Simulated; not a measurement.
The system is EuAgP, space group P6_3/mmc.

The structure is hexagonal, space group P6_3/mmc (No. 194). Conventional cell: a = 4.395 Å, b = 4.395 Å, c = 8.057 Å, α = 90.00°, β = 90.00°, γ = 120.00°. Nearest to Eu lie 6 Ag at 3.24 Å and 6 P at 3.24 Å. Ag has 3 P at 2.54 Å and 6 Eu at 3.24 Å nearest. Nearest to P lie 3 Ag at 2.54 Å and 6 Eu at 3.24 Å. Farther neighbours are not listed.

```xyz
12
Lattice="4.3950 0.0000 0.0000 -4.3950 7.6124 0.0000 0.0000 0.0000 8.0570" Properties=species:S:1:pos:R:3 pbc="T T T"
Eu    0.0000    0.0000    0.0000
Eu   -2.1975    3.8062    0.0000
Eu    0.0000    0.0000    4.0285
Eu   -2.1975    3.8062    4.0285
Ag    0.0000    2.5375    6.0427
Ag   -2.1975    6.3436    6.0427
Ag    2.1975    1.2687    2.0143
Ag    0.0000    5.0749    2.0143
P     0.0000    2.5375    2.0143
P    -2.1975    6.3436    2.0143
P     2.1975    1.2687    6.0427
P     0.0000    5.0749    6.0427
```

Level of theory: PBEsol with U = 4.8 eV on Eu f; plane-wave spin-polarised DFT, collinear, default PAW files, self-consistent single point. Settings: cutoff 420 eV, 12×6×6 k-mesh, Fermi-Dirac occupations, smearing width 0.15 eV, search for lower states off, initial order antiferro q=(0,1/2,0) +-+-, supercell matrix ([1, 0, 0], [0, 2, 0], [0, 0, 1]), start orbitals atoms, PAW set soft 2, starting moments 7 -7 7 -7 0 0 0 0 0 0 0 0 μB. Functional: PBEsol with U = 4.8 eV on Eu f. The cell is a database entry; whether it is the phase that this substance takes at low temperature was not checked, so the results belong to this structure alone. The program's own search for lower states was off in the run that this rests on. The 4f shell is half filled, so it carries no orbital moment to first order.

Give the site moment at this level of theory.

By Hund's rule a half-filled 4f shell holds seven parallel spins, so Eu carries about 7 μB. Opposed moments of equal size cancel, so the cell has no net moment. Symmetry leaves 3 kinds of site among the 12 atoms, and equivalent atoms carry values of equal size. Of the site moment by atom, the largest in size is 6.91 μB, on Eu1.

Site moment by atom:

| atom | site moment (μB) |
| --- | --- |
| Eu1 | 6.91 |
| Eu2 | -6.91 |
| Eu3 | 6.91 |
| Eu4 | -6.91 |
| Ag5 | 0.00 |
| Ag6 | 0.00 |
| Ag7 | 0.00 |
| Ag8 | 0.00 |
| P9 | 0.02 |
| P10 | -0.02 |
| P11 | -0.02 |
| P12 | 0.02 |

Run time: 5.4 min on 4 threads of Arm Neoverse V1, shared host (SCF, PBEsol+U, spin-polarised, EuAgP, 12 atoms, k-mesh 12×6×6, cutoff 420 eV).

[Logs and program files are shortened in this print: banners, set-up blocks, solver, clock and traceback lines can be left out without a mark of their own.]

[Logs are printed without paths, hosts, clocks, repeated set-up lines and the standing remarks that a program may print on its own settings, such as how far it seeks lower states.]

[Hosts, paths, dates, database ids (printed as entryN), source tags and the programs' standing remarks are cut or masked in the printed files.]

[Where a cell is said to come from a database of computed structures, the database is the Materials Project.]
